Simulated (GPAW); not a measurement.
# SrCl2: converging an optical spectrum

Aim: the cheapest settings that give the static response of SrCl2 within 1 % of the best run.

Method: DFT, PBE, plane-wave PAW (GPAW data sets), scalar-relativistic, RPA, optical limit, in GPAW 26.7.0.

This is a report of a sequence of runs, with most program output left out.

## (1) The structure

The structure is cubic, space group Fm-3m (No. 225). Conventional cell: a = 6.977 Å, b = 6.977 Å, c = 6.977 Å, α = 90.00°, β = 90.00°, γ = 90.00°. Nearest to Sr lie 8 Cl at 3.02 Å. Nearest to Cl lie 4 Sr at 3.02 Å. Farther neighbours and most contacts between anions are not listed.

Coordinates:

```cif
data_structure
_symmetry_space_group_name_H-M 'P 1'
_symmetry_Int_Tables_number 1
_cell_length_a 4.9333
_cell_length_b 4.9333
_cell_length_c 4.9333
_cell_angle_alpha 60.000
_cell_angle_beta 60.000
_cell_angle_gamma 60.000
_cell_volume 84.90
loop_
_atom_site_label
_atom_site_type_symbol
_atom_site_fract_x
_atom_site_fract_y
_atom_site_fract_z
_atom_site_occupancy
Sr1 Sr 0.00000 0.00000 0.00000 1
Cl2 Cl 0.75000 0.75000 0.75000 1
Cl3 Cl 0.25000 0.25000 0.25000 1
```

## (2) Ground state

The self-consistent density comes first; it also tells whether there is a gap, which decides the occupations and the need for a Drude term.

File gs.py:

```python
from ase import Atoms
from ase.dft.bandgap import bandgap
from gpaw import GPAW, PW, FermiDirac

atoms = Atoms(['Sr', 'Cl', 'Cl'],
              cell=[[0.000000000000, 3.488350000000, 3.488350000000],
                    [3.488350000000, 0.000000000000, 3.488350000000],
                    [3.488350000000, 3.488350000000, 0.000000000000]],
              scaled_positions=[[0.000000000000, 0.000000000000, 0.000000000000],
                                [0.750000000000, 0.750000000000, 0.750000000000],
                                [0.250000000000, 0.250000000000, 0.250000000000]],
              pbc=[True, True, True])
atoms.calc = GPAW(mode=PW(500), xc='PBE', kpts={'size': (6, 6, 6), 'gamma': True},
                  occupations=FermiDirac(0.05), maxiter=150, txt='gs.txt')
print('energy (eV)', atoms.get_potential_energy())
print('Fermi level (eV)', atoms.calc.get_fermi_level())
print('valence electrons', atoms.calc.get_number_of_electrons())
print('gap (eV)', bandgap(atoms.calc, output=None)[0])
print('direct gap (eV)', bandgap(atoms.calc, direct=True, output=None)[0])
atoms.calc.write('gs.gpw')
```

Launch:

```bash
> OMP_NUM_THREADS=1 python gs.py
```

The job ended after 11 s (1 thread of Arm Neoverse V1, shared host; peak memory 0.15 GiB).

There is a gap, 5.35 eV on this mesh (points off the mesh can give less), so no carriers' term is needed.

## (3) Bands for the response

The response needs many more empty bands than the density does.

File nscf.py:

```python
from ase.dft.bandgap import bandgap
from gpaw import GPAW, FermiDirac

calc = GPAW('gs.gpw').fixed_density(kpts={'size': (9, 9, 9), 'gamma': True}, nbands=83, convergence={'bands': 77},
                                    occupations=FermiDirac(0.001), txt='nscf.txt')
print('gap (eV)', bandgap(calc, output=None)[0])
print('direct gap (eV)', bandgap(calc, direct=True, output=None)[0])
print('top band over the Fermi level (eV)', min(calc.get_eigenvalues(kpt=k)[76] for k in range(len(calc.get_ibz_k_points()))) - calc.get_fermi_level())
calc.write('full.gpw', mode='all')
```

Launch:

```bash
> OMP_NUM_THREADS=1 python nscf.py
```

It took 4.2 min on 1 thread; peak memory 0.27 GiB.

## (4) Dielectric function, RPA

Local fields let the induced charge screen the field inside the cell, which as a rule lowers ε, most along directions where the density is uneven.

File df.py:

```python
from gpaw.response.df import DielectricFunction

df = DielectricFunction('full.gpw', frequencies={'type': 'nonlinear', 'domega0': 0.03, 'omega2': 8},
                        ecut=60,
                        eta=0.15,
                        nbands=77,
                        txt='df.txt')
for direction in ['x']:
    df.get_dielectric_function(xc='RPA', direction=direction, filename=f'df_{direction}.csv')
```

Launch:

```bash
> OMP_NUM_THREADS=1 python df.py
```

Wall time 37 s (1 thread); peak memory 0.41 GiB.

Values under the direct gap are tails of Lorentzian lines. Table of Im ε, E ∥ x by photon energy; read off at these points:

```
photon energy (eV)  Im ε, E ∥ x
              0.00            0
              0.50      0.00288
              1.00      0.00589
              1.50      0.00918
              2.00       0.0130
              2.50       0.0175
              3.00       0.0231
              3.50       0.0307
              4.00       0.0414
              4.50       0.0580
              5.00       0.0883
              5.50        0.176
              6.00        0.676
              6.50         1.41
              7.00         2.11
              7.50         4.38
              7.85         4.85
              8.00         4.53
              8.50         3.96
              9.00         2.57
              9.50         2.94
             10.00         2.70
             10.50         1.73
             11.00         1.34
             11.50         1.64
             12.00         1.39
             12.50         1.37
             13.00         1.42
             13.50         1.19
             14.00         1.10
             14.50         1.02
```

The Im ε, E ∥ x has its highest peak at 7.85 eV. 

## (5) K-mesh of the sum at mesh points

A plain sum over mesh points converges slowly, because sharp features of the joint density of states are sampled at few places.

df.py: that of step 4 with these lines changed.

```diff
@@ -5,3 +5,3 @@
                         eta=0.15,
-                        nbands=77,
+                        nbands=53,
                         txt='df.txt')
```

Each run of this series follows a band step on its own mesh, and only the first axis is run.

```
k-mesh of the sum at mesh points  electronic dielectric constant ε∞, mean over x, y and z (by symmetry where fewer were run)  against the last (%)  curve against the last (%)     time  memory (GiB)
                           4×4×4                                                                                       2.718                 -0.17                        15.4     41 s           0.4
                           5×5×5                                                                                       2.716                 -0.22                         9.8     47 s           0.4
                           6×6×6                                                                                       2.716                 -0.22                         6.0     73 s           0.4
                           9×9×9                                                                                       2.722                 +0.00                         0.0  4.8 min          0.41
```

The curve's departure is the area between Im ε of a run and of the last, over the area under the last, as far as both reach. Times are for 1 thread of Arm Neoverse V1, shared host, the bands' step included.

The Im ε has structure finer than the step of the table below, so its rows give means over 0.5 eV, whole bins alone (the curve runs from 0 to 15.0 eV). Peaks (eV: height): 4×4×4 7.44: 4.49, 8.09: 5.33, 9.62: 3.30, 12.02: 2.14, 14.40: 1.55; 6×6×6 7.73: 5.42; 9×9×9 7.85: 4.86.

The runs together. Table of Im ε by photon energy; means over each step:

```
photon energy (eV)    4×4×4    6×6×6    9×9×9
               0.5  0.00289  0.00288  0.00288
               1.0  0.00592  0.00589  0.00590
               1.5  0.00923  0.00918  0.00920
               2.0   0.0130   0.0130   0.0130
               2.5   0.0176   0.0175   0.0175
               3.0   0.0234   0.0232   0.0232
               3.5   0.0312   0.0308   0.0308
               4.0   0.0424   0.0416   0.0416
               4.5   0.0609   0.0586   0.0585
               5.0    0.102   0.0913   0.0901
               5.5    0.359    0.215    0.189
               6.0    0.433    0.517    0.607
               6.5    0.963     1.39     1.29
               7.0     2.78     2.09     2.17
               7.5     3.90     4.40     4.26
               8.0     4.71     4.28     4.46
               8.5     3.27     3.79     3.67
               9.0     2.79     2.56     2.60
               9.5     3.02     2.83     2.84
              10.0     2.52     2.61     2.61
              10.5     1.52     1.67     1.73
              11.0     1.41     1.42     1.39
              11.5     1.52     1.58     1.59
              12.0     1.83     1.44     1.45
              12.5     1.32     1.40     1.42
              13.0     1.45     1.44     1.42
              13.5    0.854     1.19     1.22
              14.0     1.07     1.07     1.10
              14.5     1.31     1.08     1.07
```

Even the cheapest run, 4×4×4, lies within 1 % of the last. The curve still moves by 6 % between the last two runs.

## (6) Number of bands

Each empty band adds transitions at higher energy and a little to the static response.

df.py: that of step 5 with these lines changed.

```diff
@@ -5,3 +5,3 @@
                         eta=0.15,
-                        nbands=53,
+                        nbands=17,
                         txt='df.txt')
```

The other runs of the series differ from it in this setting alone.

```
number of bands  electronic dielectric constant ε∞, mean over x, y and z (by symmetry where fewer were run)  against the last (%)     time  memory (GiB)
       17 bands                                                                                       2.256                -17.14  4.3 min          0.38
       22 bands                                                                                        2.61                 -4.12  4.3 min          0.38
       32 bands                                                                                       2.699                 -0.86  4.4 min          0.39
       51 bands                                                                                       2.715                 -0.26  4.5 min           0.4
       77 bands                                                                                       2.722                 +0.00  4.8 min          0.41
```

Times are for 1 thread of Arm Neoverse V1, shared host, the bands' step included.

The runs together. The Im ε by photon energy; read off at these points:

```
photon energy (eV)  17 bands  32 bands  77 bands
              0.00         0         0         0
              0.09    4.8e-4    5.1e-4    5.2e-4
              0.18    9.7e-4   0.00103   0.00104
              0.27   0.00147   0.00155   0.00157
              0.37   0.00197   0.00208   0.00210
              0.46   0.00248   0.00261   0.00265
              0.56   0.00300   0.00316   0.00320
              0.65   0.00354   0.00372   0.00377
              0.75   0.00408   0.00429   0.00434
              0.85   0.00463   0.00487   0.00494
              0.94   0.00520   0.00547   0.00554
              1.04   0.00579   0.00608   0.00616
              1.14   0.00639   0.00671    0.0068
              1.25   0.00702   0.00736   0.00746
              1.35   0.00766   0.00803   0.00814
              1.45   0.00833   0.00873   0.00885
              1.56   0.00903   0.00945   0.00958
              1.66   0.00976    0.0102    0.0103
              1.77    0.0105    0.0110    0.0111
              1.91    0.0116    0.0121    0.0122
              2.02    0.0124    0.0130    0.0131
              2.13    0.0133    0.0139    0.0141
              2.24    0.0143    0.0148    0.0150
              2.36    0.0153    0.0159    0.0161
              2.47    0.0163    0.0169    0.0172
              2.59    0.0175    0.0181    0.0183
              2.70    0.0187    0.0193    0.0196
              2.82    0.0200    0.0207    0.0209
              2.94    0.0214    0.0221    0.0224
              3.06    0.0229    0.0236    0.0239
              3.18    0.0246    0.0253    0.0256
              3.30    0.0264    0.0271    0.0274
              3.43    0.0284    0.0290    0.0294
              3.55    0.0305    0.0312    0.0316
              3.68    0.0330    0.0336    0.0340
              3.81    0.0357    0.0363    0.0367
              3.94    0.0387    0.0393    0.0398
              4.07    0.0421    0.0426    0.0432
```

From 32 bands on, the result stays within 1 % of the last run, at 92 % of its time.

## (7) Local-field cutoff

This series holds local fields. The dielectric matrix grows with this cutoff, and its cost grows faster.

File df.py:

```python
from gpaw.response.df import DielectricFunction

df = DielectricFunction('full.gpw', frequencies={'type': 'nonlinear', 'domega0': 0.03, 'omega2': 8},
                        ecut=10,
                        eta=0.15,
                        nbands=77,
                        txt='df.txt')
for direction in ['x']:
    df.get_dielectric_function(xc='RPA', direction=direction, filename=f'df_{direction}.csv')
```

The other runs of the series differ from it in this setting alone.

```
local-field cutoff  electronic dielectric constant ε∞, mean over x, y and z (by symmetry where fewer were run)  against the last (%)  main peak (eV)  curve against the last (%)     time  memory (GiB)
             10 eV                                                                                        3.17                +17.05            7.63                        40.4  4.7 min          0.24
             20 eV                                                                                        2.91                 +7.46            7.82                        13.3  4.6 min          0.24
             40 eV                                                                                       2.727                 +0.68            7.82                         3.5  4.7 min          0.31
             60 eV                                                                                       2.722                 +0.53            7.83                         2.6  4.8 min          0.41
            100 eV                                                                                        2.71                 +0.08            7.84                         0.5    5 min             1
            150 eV                                                                                       2.708                 +0.00            7.84                         0.0  5.8 min           2.9
```

Times are for 1 thread of Arm Neoverse V1, shared host, the bands' step included.

The runs together. Im ε against photon energy; read off at these points:

```
photon energy (eV)    10 eV    60 eV   150 eV
              0.00        0        0        0
              0.50  0.00385  0.00288  0.00282
              1.00  0.00788  0.00589  0.00576
              1.50   0.0123  0.00918  0.00898
              2.00   0.0173   0.0130   0.0127
              2.50   0.0234   0.0175   0.0170
              3.00   0.0310   0.0231   0.0226
              3.50   0.0411   0.0307   0.0298
              4.00   0.0553   0.0414   0.0401
              4.50   0.0773   0.0580   0.0560
              5.00    0.117   0.0883   0.0848
              5.50    0.222    0.176    0.167
              6.00    0.786    0.676    0.630
              6.50     1.81     1.41     1.32
              7.00     3.00     2.11     1.96
              7.50     6.61     4.38     4.17
              7.61     6.93     4.66     4.50
              7.85     6.54     4.85     4.78
              8.00     5.96     4.53     4.53
              8.50     4.84     3.96     3.99
              9.00     3.29     2.57     2.56
              9.50     4.22     2.94     2.96
             10.00     3.05     2.70     2.81
             10.50     2.03     1.73     1.81
             11.00     1.91     1.34     1.37
             11.50     2.46     1.64     1.67
             12.00     2.33     1.39     1.40
             12.18     2.55     1.50     1.50
             12.50     2.36     1.37     1.37
             13.00     2.23     1.42     1.42
             13.50     1.69     1.19     1.23
             14.00     1.93     1.10     1.13
             14.50     1.71     1.02     1.05
```

From 40 eV on, the result stays within 1 % of the last run, at 81 % of its time. The whole curve is within 5 % from 40 eV on.

## (8) Summary of results

```yaml
k_mesh_of_the_sum_at_mesh_points: 4×4×4 (2.718, 41 s)
number_of_bands: 32 bands (2.699, 4.4 min)
local_field_cutoff: 40 eV (2.727, 4.7 min)
```

In words: Settings that hold the static response within 1 %: number of bands: 32 bands; local-field cutoff: 40 eV; k-mesh of the sum at mesh points: 4×4×4. The static response is most sensitive to the number of bands, where the cheapest run is off by 17.1 %. For the whole curve within 5 %: local-field cutoff: 40 eV. Converging each setting alone doesn't prove that they hold together. Convergence concerns the numerics only. Excitons and phonon-assisted transitions are missing; PBE gaps are as a rule too small, which pulls the onset down and ε∞ up. The sum runs over mesh points, so small or evenly spaced maxima can still be ripples of the mesh.

[Machine, clock and banner lines and Python warnings are left out of the logs.]

[Logs are printed without paths, hosts, clocks, repeated set-up lines and the standing remarks that a program may print on its own settings, such as how far it seeks lower states.]

[Hosts, paths, dates, database ids (printed as entryN), source tags and the programs' standing remarks are cut or masked in the printed files.]
